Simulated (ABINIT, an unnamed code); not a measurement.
# CaF2 (Fluorite): one GW calculation in two programs, part 2 of 2

Aim: repeat a many-body step on CaF2 (Fluorite) in a second program.

ABINIT 10.8.3.22 (patched build) and the unnamed code; LDA and many-body steps on it, plane waves. Known limits of the many-body steps: not at the basis limit; coarse k mesh.

So far. Step 3 (Screening, 4×4×4 mesh, 38 bands, screening to 114.3 eV): Local fields lower ε∞ by 7 %. On a Γ-centred mesh this coarse the value itself is usually too large, while a short band sum pulls it down. Step 4 (ABINIT, norm-conserving, Godby-Needs plasmon pole): The gap on the mesh goes from 6.95 eV to 10.73 eV, a correction of +3.79 eV.

### 6. ABINIT, norm-conserving, contour deformation

This step: G0W0 on LDA, plane waves, norm-conserving pseudopotentials.

File run.abi:

```
acell 3*1.0 Angstrom
rprim 
  0.000000000000 2.731000000000 2.731000000000
  2.731000000000 0.000000000000 2.731000000000
  2.731000000000 2.731000000000 -0.000000000000
ntypat 2
znucl 20 9
natom 3
typat 1 2 2
xred 
  0.000000000000 0.000000000000 0.000000000000
  0.250000000000 0.250000000000 0.250000000000
  0.750000000000 0.750000000000 0.750000000000
pp_dirpath "pseudos"
pseudos "Ca.upf, F.upf"
ecut 36
ngkpt 4 4 4
nshiftk 1
shiftk 0 0 0
kptopt 1
chksymbreak 0
istwfk *1
occopt 1
irdwfk 1
optdriver 4
nband 38
gwcalctyp 2
ecutsigx 36
symsigma 1
nkptgw 2
kptgw 
  0.5000000000 0.5000000000 0.0000000000
  0.0000000000 0.0000000000 0.0000000000
bdgw 
  10 14
  10 15
ecuteps 4.2
irdscr 1
indata_prefix "in"
outdata_prefix "out"
tmpdata_prefix "tmp"
```

Run with:

```bash
> abinit run.abi > log
```

Numbers of over 12 decimals in the logs are rounded to 6 here.

What it wrote:

```text
.Version 10.8.3.22 of ABINIT. v10.8.2 released Aug 2026.

 Symmetries : space group Fm -3 m (#225); Bravais cF (face-center cubic)
[... echo of the input left out ...]
== DATASET  1 ==================================================================
-   mpi_nproc: 1, omp_nthreads: -1 (-1 if OMP is not activated)

--- !DatasetInfo
iteration_state: {dtset: 1, }
dimensions: {natom: 3, nkpt: 8, mband: 38, nsppol: 1, nspinor: 1, nspden: 1, mpw: 2874, }
cutoff_energies: {ecut:  36.0, pawecutdg:  -1.0, }
electrons: {nelect:   2.40000000E+01, charge:   0.00000000E+00, occopt:   1.00000000E+00, tsmear:   1.00000000E-02, }

 SIGMA: Calculation of the GW corrections

 Based on a program developped by R.W. Godby, V. Olevano, G. Onida, and L. Reining.
 Incorporated in ABINIT by V. Olevano, G.-M. Rignanese, and M. Torrent.
.Using double precision arithmetic ; gwpc =  8

[... cell and pseudopotentials left out ...]
--------------------------------------------------------------------------------

 ==== K-mesh for the wavefunctions ====
 Number of points in the irreducible wedge :     8
[... list of points left out ...]
 Together with 48 symmetry operations and time-reversal symmetry
 yields    64 points in the full Brillouin Zone.

 ==== Q-mesh for screening function ====
 Number of points in the irreducible wedge :     8
[... list of points left out ...]
 Together with 48 symmetry operations and time-reversal symmetry
 yields    64 points in the full Brillouin Zone.

 vcoul_init : cutoff-mode = AUXILIARY_FUNCTION
 q-points for optical limit:   1
     1)      0.000010    0.000020    0.000030
 setmesh: FFT mesh size selected  =    40x   40x   40
          total number of points  =        64000

 Number of electrons calculated from density =   24.0000; Expected =   24.0000
[...]
number of omega for Sigma on real axis              0
 max omega for Sigma on real axis  [eV]           0.00
 zcut for avoiding poles [eV]                     0.10

 EPSILON^-1 parameters (SCR file):
 dimension of the eps^-1 matrix on file            113
 dimension of the eps^-1 matrix used               113
 number of plane-waves for wavefunctions          2741
 number of bands                                    38
 number of q-points in IBZ                           8
 number of frequencies                              24
 number of real frequencies                         16
 number of imag frequencies                          8

 matrix elements of self-energy operator (all in [eV])

 Perturbative Calculation

--- !SelfEnergy_ee
iteration_state: {dtset: 1, }
kpoint     : [   0.500,    0.500,    0.000, ]
spin       : 1
KS_gap     :    7.900
QP_gap     :   12.757
Delta_QP_KS:    4.857
data: !SigmaeeData |
     Band     E0 <VxcDFT>   SigX SigC(E0)      Z dSigC/dE  Sig(E)    E-E0       E
       10   0.379 -22.250 -29.925   5.311   0.790  -0.265 -24.118  -1.869  -1.490
       10   0.000   0.000   0.000   0.000   0.000   0.000   0.000   0.000   0.000
       11   0.379 -22.250 -29.925   5.311   0.790  -0.265 -24.118  -1.869  -1.490
[...]
--- !SelfEnergy_ee
iteration_state: {dtset: 1, }
kpoint     : [   0.000,    0.000,    0.000, ]
spin       : 1
KS_gap     :    7.206
QP_gap     :   11.001
Delta_QP_KS:    3.795
data: !SigmaeeData |
     Band     E0 <VxcDFT>   SigX SigC(E0)      Z dSigC/dE  Sig(E)    E-E0       E
[...]
15   9.815 -14.791  -7.132  -3.169   0.855  -0.170 -10.953   3.839  13.653
       15   0.000   0.000   0.000  -0.001   0.000   0.000  -0.001  -0.001  -0.001

== END DATASET(S) ==============================================================
================================================================================

 -outvars: echo values of variables after computation  --------
           etotal      0.0000000000E+00
            nband          38
             nkpt           8
          spgroup         225
 [... the other variables as echoed above ...]

 Calculation completed.
```

This step gave:

```
G0W0 gap on the points computed              : 10.70 eV
starting gap on the mesh                     : 6.948 eV
k of the valence top                         : 0.5, 0.5, 0
k of the conduction bottom                   : 0, 0, 0
Z at the valence top                         : 0.792
Z at the conduction bottom                   : 0.883
least direct G0W0 gap on the computed points : 11.00 eV
```

Against G0W0 in ABINIT (4×4×4 mesh, 38 bands, screening to 114.3 eV, Godby-Needs plasmon pole), the gap moves by −0.033 eV.

### 7. The unnamed code, norm-conserving, Godby-Needs plasmon pole

This step: unnamed code; G0W0 on LDA, plane waves, norm-conserving pseudopotentials.

G0W0 replaces the xc potential by the self-energy, built once from these orbitals. Only a window of levels is corrected, while the sums run over the empty bands that the input names.

File input.yaml:

```yaml
crystal:
  lattice:
    - [0.0, 2.731, 2.731]
    - [2.731, 0.0, 2.731]
    - [2.731, 2.731, 0.0]
  atoms:
    - { symbol: Ca, position: [0.0, 0.0, 0.0] }
    - { symbol: F, position: [0.25, 0.25, 0.25] }
    - { symbol: F, position: [0.75, 0.75, 0.75] }
kpoints:
  mp_grid: { grid: [4, 4, 4] }
hamiltonian:
  xc: lda
  pseudopotentials: { kind: nc, accuracy: standard }
scf:
  occupations: { method: fixed }
gw:
  n_empty_bands: 26
  ecut_chi: 114.29
  qp_bands: [v2, c2]
  qp_kpoints: [[0.5, 0.5, 0.0], [0.0, 0.0, 0.0]]
  screening: { model: godby_needs }
  pair_densities: pseudo
  plasmon_pole_fit_frequency: 28.5013
basis:
  ecutwfc: 979.61
```

Run with:

```bash
> dft run input.yaml --threads 1 --pin off --max-ram 1382MiB --backend cpu --events-out ev --progress --plain --runs-dir out
```

What it wrote:

```text
Warning: basis.ecutwfc = 979.61 eV is below the records' recommended 1142.878222 eV, and the density's cutoff is lower with it unless basis.ecutrho_ratio is high enough to keep the records' density cutoff: compare with a run at a higher cutoff
Engine: dft, aarch64-unknown-linux-gnu
Pseudopotentials: kind: nc
Pseudopotential: Ca, nc, valence charge 10, recommended cutoff 979.609905 eV (normal), Ca.nc.paw (PseudoDojo's, or run here from an input of PseudoDojo's; its table is named by hamiltonian.pseudopotentials.accuracy)
Pseudopotential: F, nc, valence charge 7, recommended cutoff 1142.878222 eV (normal), F.nc.paw (PseudoDojo's, or run here from an input of PseudoDojo's; its table is named by hamiltonian.pseudopotentials.accuracy)
Functional definition: SPW92
  exchange = slater_x
  correlation = pw_c
Crystal: 3 atoms, lattice volume = 40.738 Å³
Basis set: ecut = 979.61 eV, 2741 PW (Γ)
Bands: 16, of which v1, the nominal top of the filled ones, is band 12 counted from 1 (11 counted from 0)
Symmetry: 48 space group operations
Space group: Fm-3m (ITA 225), of the structure as read, at distance tolerance 3.4e-5 Å
k-points: 8 of 64
Non-local potential: Ca, projectors of the file, l = 0: 2, l = 1: 2, l = 2: 2
Non-local potential: F, projectors of the file, l = 0: 2, l = 1: 2, l = 2: 1
Initial density: superposition of atomic densities (chi_scale 0.1, normalization cell, long waves kept (reshape's long-wave potential 0.00 eV rms))
Initial wavefunctions: pseudopotential atomic-orbital guess
Functional: x = slater, c = lda
SCF iter   1: F=—  HF=-2400.794495 eV  |F-HF|=—  |Δ(HF+E_count)|=         —  Δρ=1.69e-1  dr2=1.12e1  ethr=3.10e-3  ⟨swp⟩=6.5  Hψ=735  notcnv=0  defer=9
preconditioner: auto → none  [insulator: Δε(μ)=4.135 eV  Ē_g=15.554 eV  n_scr=14 (ndim 8)  ℏωp=27.3 eV  f_vac=0.000  ε∞_Penn≈4.1]
SCF iter   2: F=—  HF=-2398.298872 eV  |F-HF|=—  |Δ(HF+E_count)|=    2.50e0  Δρ=1.09e-1  dr2=3.16e0  ethr=3.10e-3  ⟨swp⟩=4.2  Hψ=377  notcnv=0  defer=6
SCF iter   3: F=—  HF=-2397.329896 eV  |F-HF|=—  |Δ(HF+E_count)|=   9.69e-1  Δρ=1.44e-2  dr2=7.97e-2  ethr=3.10e-3  ⟨swp⟩=3.2  Hψ=290  notcnv=0  defer=7
SCF iter   4: F=—  HF=-2397.317465 eV  |F-HF|=—  |Δ(HF+E_count)|=   1.24e-2  Δρ=6.55e-3  dr2=1.16e-2  ethr=3.32e-4  ⟨swp⟩=3.1  Hψ=260  notcnv=0  defer=14
SCF iter   5: F=—  HF=-2397.314728 eV  |F-HF|=—  |Δ(HF+E_count)|=   2.74e-3  Δρ=1.10e-3  dr2=3.81e-4  ethr=4.85e-5  ⟨swp⟩=3.2  Hψ=247  notcnv=0  defer=14
SCF iter   6: F=—  HF=-2397.314610 eV  |F-HF|=—  |Δ(HF+E_count)|=   1.18e-4  Δρ=1.89e-4  dr2=1.71e-5  ethr=1.59e-6  ⟨swp⟩=2.2  Hψ=218  notcnv=0  defer=13
SCF iter   7: F=—  HF=-2397.314604 eV  |F-HF|=—  |Δ(HF+E_count)|=   6.22e-6  Δρ=8.41e-5  dr2=2.14e-6  ethr=7.11e-8  ⟨swp⟩=2.8  Hψ=206  notcnv=0  defer=10
SCF iter   8: F=-2397.314603 eV  HF=-2397.314603 eV  |F-HF|=1.24e-10  |Δ(HF+E_count)|=   6.64e-7  Δρ=2.47e-6  dr2=6.46e-10  ethr=4.17e-10  ⟨swp⟩=5.0  Hψ=731  notcnv=0
SCF 1 converged in 8 iterations: F = -2397.314603 eV  dr2 = 6.46e-10
NSCF: frozen V_eff on 8 k-points
G₀W₀ screening: q 1/8
[... further progress lines ...]
NSCF: frozen V_eff on 1 k-points
SCF converged after 8 iterations
Free energy (F): -2397.314603 eV
Harris-Foulkes:  -2397.314603 eV  (|F-HF|=1.24e-10)
Internal energy: -2397.314603 eV  (E = F + TS)
E sigma→0 (E₀):  -2397.314603 eV
Fermi energy:    2.965895 eV
--- Per-component energies (eV) ---
  E_band       = -190.815927
  E_kinetic    = 1240.016012
  E_local      = -2052.695015  (includes V_loc(G=0)·N_el)
  E_nonlocal   = -61.809292
  E_hartree    = 604.502052
  E_xc         = -493.937997
  E_vxc        = -525.331510  (∫ρ·V_xc dr)
  E_ewald      = -1633.390363
  E_smearing   = -0.000000  (= −TS)
  E_closure    = 0.000000  (closes the sum)
  Σ components = -2397.314603   (vs F -2397.314603, Δ=0.00e0)
--- Band table (eV; the first three rows and the last of 8) ---
  k-point 0: bands = [... 8 lower, 0.8147, 2.7084, 2.7084, 2.7084, 9.9141, 12.0324, 12.0324, 14.1742]
  k-point 1: bands = [... 8 lower, 1.2533, 2.1267, 2.4486, 2.4486, 11.2343, 12.1433, 12.1433, 13.7641]
  k-point 2: bands = [... 8 lower, 1.6460, 1.6989, 2.1190, 2.1190, 12.2516, 12.2516, 12.6448, 13.3025]
  k-point 7: bands = [... 8 lower, 1.9075, 1.9075, 2.6817, 2.8753, 11.1998, 12.6389, 12.8366, 12.8366]
--- G₀W₀: ω_p = 28.5013 eV, 64 q-points, 26 empty bands' worth ---
  eigenvalues of the whole cell's RPA ε∞ on this k-mesh (on a slab, of 1 + 4πα/V) = 2.2211, 2.2211, 2.2211; static W/v taken at q = 0 is 0.450220
  GN-PPA: 122752/820347 pairs with Re ω̃² < 0 across q-mesh
  bands read: the sum over 38 bands ends inside a degenerate multiplet in 4 slots, whose members it reads at an even weight; the widest, k=0: bands 38 to 39 (counted from 1) at 1/2 each
    ik  band        ε_KS         Σx   Σc(E_QP)       V_xc       Z   E_QP_lin       E_QP  E_QP is
     0    11      2.7084   -30.2825     5.8884   -22.4101  0.8101     0.6997     0.7244  root
     0    12      2.7084   -30.2825     5.8884   -22.4101  0.8101     0.6997     0.7244  root
     0    13      9.9141    -5.2382    -3.0573   -10.1368  0.8892    11.7675    11.7554  root
     0    14     12.0324    -7.1328    -3.8412   -14.7913  0.8720    15.9200    15.8496  root
     6    11      2.5968   -30.0548     5.8571   -22.2495  0.8100     0.6246     0.6487  root
     6    12      2.9659   -30.7085     5.9434   -22.8320  0.8094     1.0099     1.0329  root
     6    13     10.8656    -7.3117    -3.1797   -13.4499  0.8738    13.8593    13.8241  root
     6    14     12.4218    -8.3534    -3.7862   -15.9668  0.8698    16.3136    16.2490  root
```

Run time: 5.9 s. Hardware: 1 thread; peak memory 0.28 GiB.

Numbers from this step:

```yaml
g0w0_gap_on_the_points_computed: 10.72 eV
starting_gap_on_the_mesh: 6.948 eV
z_at_the_valence_top: 0.8094
z_at_the_conduction_bottom: 0.8892
k_of_the_valence_top: 0, -0.5, -0.5
k_of_the_conduction_bottom: 0, 0, 0
gap_by_the_linearised_equation: 10.76 eV
```

Against G0W0 in ABINIT (4×4×4 mesh, 38 bands, screening to 114.3 eV, Godby-Needs plasmon pole), the gap moves by −0.013 eV.

### 8. The unnamed code, PAW, contour deformation

This step: G0W0 on LDA, plane waves, PAW.

input.yaml, the sections that differ from step 7:

```yaml
hamiltonian:
  xc: lda
gw:
  n_empty_bands: 26
  ecut_chi: 114.29
  qp_bands: [v2, c2]
  qp_kpoints: [[0.5, 0.5, 0.0], [0.0, 0.0, 0.0]]
  screening: { model: contour_deformation }
# crystal, kpoints, scf: as in step 7
# basis: removed
```

What it wrote:

```text
[...]
Crystal: 3 atoms, lattice volume = 40.738 Å³
Basis set: ecut = 420 eV, 821 PW (Γ)
Bands: 16, of which v1, the nominal top of the filled ones, is band 12 counted from 1 (11 counted from 0)
Symmetry: 48 space group operations
[...]
k-points: 8 of 64
[...]
SCF iter   1: F=—  HF=-3366.626824 eV  |F-HF|=—  |Δ(HF+E_count)|=         —  Δρ=1.93e-2  dr2=1.10e-1  ethr=1.77e-3  ⟨swp⟩=4.0  Hψ=631  notcnv=0  defer=10
[...]
SCF iter   6: F=-3366.592440 eV  HF=-3366.592440 eV  |F-HF|=1.07e-9  |Δ(HF+E_count)|=   1.11e-8  Δρ=2.38e-6  dr2=1.82e-9  ethr=4.17e-10  ⟨swp⟩=4.2  Hψ=501  notcnv=0
SCF 1 converged in 6 iterations: F = -3366.592440 eV  dr2 = 1.82e-9
[...]
NSCF: frozen V_eff on 8 k-points
G₀W₀ screening: q 1/8
[... further progress lines ...]
[...]
SCF converged after 6 iterations
Free energy (F): -3366.592440 eV
[...]
Internal energy: -3366.592440 eV  (E = F + TS)
E sigma→0 (E₀):  -3366.592440 eV
Fermi energy:    2.890720 eV
[...]
--- Band table (eV; the first three rows and the last of 8) ---
  k-point 0: bands = [... 8 lower, 0.7288, 2.6316, 2.6316, 2.6316, 9.8157, 11.9369, 11.9369, 14.0859]
  k-point 1: bands = [... 8 lower, 1.1704, 2.0465, 2.3698, 2.3698, 11.1386, 12.0488, 12.0488, 13.6742]
  k-point 2: bands = [... 8 lower, 1.5641, 1.6163, 2.0391, 2.0391, 12.1575, 12.1575, 12.5518, 13.2059]
  k-point 7: bands = [... 8 lower, 1.8266, 1.8266, 2.6047, 2.7989, 11.1073, 12.5447, 12.7423, 12.7423]
--- G₀W₀: contour deformation, 5 samples at zero and on the imaginary axis and 1 off it, 64 q-points, 26 empty bands' worth ---
[...]
`?` marks the rows in doubt; gw_qp.tsv's column doubts and the gw_qp event give each row's grounds
[...]
0    11      2.6316   -31.5615     5.9692   -23.9871  0.7881     0.9984     1.0264  root
     0    12      2.6316   -31.5615     5.9692   -23.9871  0.7881     0.9984     1.0264  root
     0    13      9.8157    -6.1223    -3.0640   -11.1301  0.8814    11.7807    11.7595  root
     0    14     11.9369    -7.8012    -4.1494   -15.8739  0.8539    16.0146    15.8602  root ?
     6    11      2.5191   -31.2728     5.9372   -23.7649  0.7874     0.9213     0.9484  root
     6    12      2.8907   -31.9992     6.0170   -24.4258  0.7882     1.3087     1.3344  root
     6    13     10.7726    -7.9394    -3.3284   -14.3480  0.8600    13.9261    13.8528  root
     6    14     12.3278    -9.2378    -4.0849   -17.3051  0.8536    16.4603    16.3103  root ?
```

It took 2.5 s on 1 thread; peak memory 0.25 GiB.

This step gave:

| Property | Result |
| --- | --- |
| G0W0 gap on the points computed | 10.43 eV |
| starting gap on the mesh | 6.925 eV |
| Z at the valence top | 0.7882 |
| Z at the conduction bottom | 0.8814 |
| k of the valence top | 0, -0.5, -0.5 |
| k of the conduction bottom | 0, 0, 0 |
| gap by the linearised equation | 10.47 eV |

Against G0W0 in ABINIT (4×4×4 mesh, 38 bands, screening to 114.3 eV, contour deformation), the gap moves by −0.277 eV.

### 9. The unnamed code, norm-conserving, contour deformation

This step: G0W0 on LDA, plane waves, norm-conserving pseudopotentials.

input.yaml: that of step 8 with these lines changed.

```diff
@@ -13,2 +13,3 @@
   xc: lda
+  pseudopotentials: { kind: nc, accuracy: standard }
 scf:
@@ -21 +22,4 @@
   screening: { model: contour_deformation }
+  pair_densities: pseudo
+basis:
+  ecutwfc: 979.61
```

What it wrote:

```text
[...]
Crystal: 3 atoms, lattice volume = 40.738 Å³
Basis set: ecut = 979.61 eV, 2741 PW (Γ)
Bands: 16, of which v1, the nominal top of the filled ones, is band 12 counted from 1 (11 counted from 0)
Symmetry: 48 space group operations
[...]
k-points: 8 of 64
[...]
0    14     12.0324    -7.1328    -3.9690   -14.7913  0.8545    15.8539    15.7219  root ?
     6    11      2.5968   -30.0548     5.9130   -22.2495  0.7907     0.6644     0.7045  root
     6    12      2.9659   -30.7085     5.9879   -22.8320  0.7916     1.0388     1.0773  root
     6    13     10.8656    -7.3117    -3.2361   -13.4499  0.8610    13.8313    13.7677  root
     6    14     12.4218    -8.3534    -3.9011   -15.9668  0.8541    16.2598    16.1341  root ?
[key lines of the parts left out:]
SCF converged after 8 iterations
Free energy (F): -2397.314603 eV
Fermi energy:    2.965895 eV
```

Elapsed: 5.9 s, on 1 thread; peak memory 0.26 GiB.

Numbers from this step:

* G0W0 gap on the points computed: 10.68 eV
* starting gap on the mesh: 6.948 eV
* k of the valence top: 0, -0.5, -0.5
* k of the conduction bottom: 0, 0, 0
* gap by the linearised equation: 10.73 eV

Against G0W0 in ABINIT (4×4×4 mesh, 38 bands, screening to 114.3 eV, contour deformation), the gap moves by −0.026 eV.

### 10. Side by side

Times are wall times on the hardware named with each run, good to a factor of about two.

```csv
run,mesh,bands,screening cutoff (eV),DFT gap (eV),gap on the mesh (eV),direct (eV),ε∞ used,time
"ABINIT, norm-conserving, Godby-Needs plasmon pole",4×4×4,38,114.3,6.948,10.735,11.042,2.22,-
"ABINIT, norm-conserving, contour deformation",4×4×4,38,114.3,6.948,10.702,11.001,2.22,-
"unnamed code, norm-conserving, Godby-Needs plasmon pole",4×4×4,38,114.29,6.948,10.722,-,2.22,5.9 s
"unnamed code, PAW, contour deformation",4×4×4,38,114.29,6.925,10.425,-,2.23,2.5 s
"unnamed code, norm-conserving, contour deformation",4×4×4,38,114.29,6.948,10.676,-,2.22,5.9 s
```

### 11. What came out

```yaml
abinit_norm_conserving_godby_needs_plasmon_pole: 10.735 eV
abinit_norm_conserving_contour_deformation: 10.702 eV
dft_norm_conserving_godby_needs_plasmon_pole: 10.722 eV
dft_paw_contour_deformation: 10.425 eV
dft_norm_conserving_contour_deformation: 10.676 eV
known_limits: not at the basis limit; coarse k mesh
```

What this shows: unnamed code, norm-conserving, Godby-Needs plasmon pole lies −0.013 eV from ABINIT, norm-conserving, Godby-Needs plasmon pole; the starts differ by +0.000 eV and the shifts by −0.013 eV. The unnamed code solves the quasiparticle equation for its root while ABINIT linearises it; linearised, the unnamed code gives 10.758 eV, +0.023 eV from ABINIT. The unnamed code, PAW, contour deformation lies −0.277 eV from ABINIT, norm-conserving, contour deformation; the starts differ by −0.023 eV and the shifts by −0.254 eV. The unnamed code solves the quasiparticle equation for its root while ABINIT linearises it; linearised, the unnamed code gives 10.472 eV, −0.230 eV from ABINIT. The unnamed code, norm-conserving, contour deformation lies −0.026 eV from ABINIT, norm-conserving, contour deformation; the starts differ by +0.000 eV and the shifts by −0.026 eV. The unnamed code solves the quasiparticle equation for its root while ABINIT linearises it; linearised, the unnamed code gives 10.733 eV, +0.031 eV from ABINIT. Rows with PAW differ in potentials and in the treatment of core-valence exchange; only pairs with norm-conserving files and the same frequency model test the programs themselves. The unnamed code builds its density on the GW mesh itself and its time holds the whole chain; ABINIT read a density from a denser mesh. Bands and cutoff are finite, so the gap is not at the basis limit. The miss can reach some tenths of an eV and take either sign; the mesh is an error of its own. In the G0W0 runs levels were corrected at 2 k points alone, so a gap called «on the mesh» is the least over those, and an edge elsewhere would be missed. The 4×4×4 mesh is coarse for this cell (its supercell is 15 Å along the shortest edge). The RPA ε∞ on it, from the LDA start, is 2.22; such meshes misread the long-range screening, most where the gap is narrow.

[Paths, hosts, dates, memory and timing lines, banners, echoed tables and standing remarks are left out of the program output.]

[Logs are printed without paths, hosts, clocks, repeated set-up lines and the standing remarks that a program may print on its own settings, such as how far it seeks lower states.]

[Runs of the session that timed out or met a known fault of the program may be left out.]

[Hosts, paths, dates, database ids (printed as entryN), source tags and the programs' standing remarks are cut or masked in the printed files.]

[G0W0 gaps are taken among the corrected bands and points alone; a level outside them can change the order at an edge.]

[Where the unnamed code stands beside ABINIT at settings called matched, ABINIT's density can come from a denser mesh and the files from another edition; pairs whose starting gaps differed by over 0.03 eV were left out, so agreement reads better than it is.]
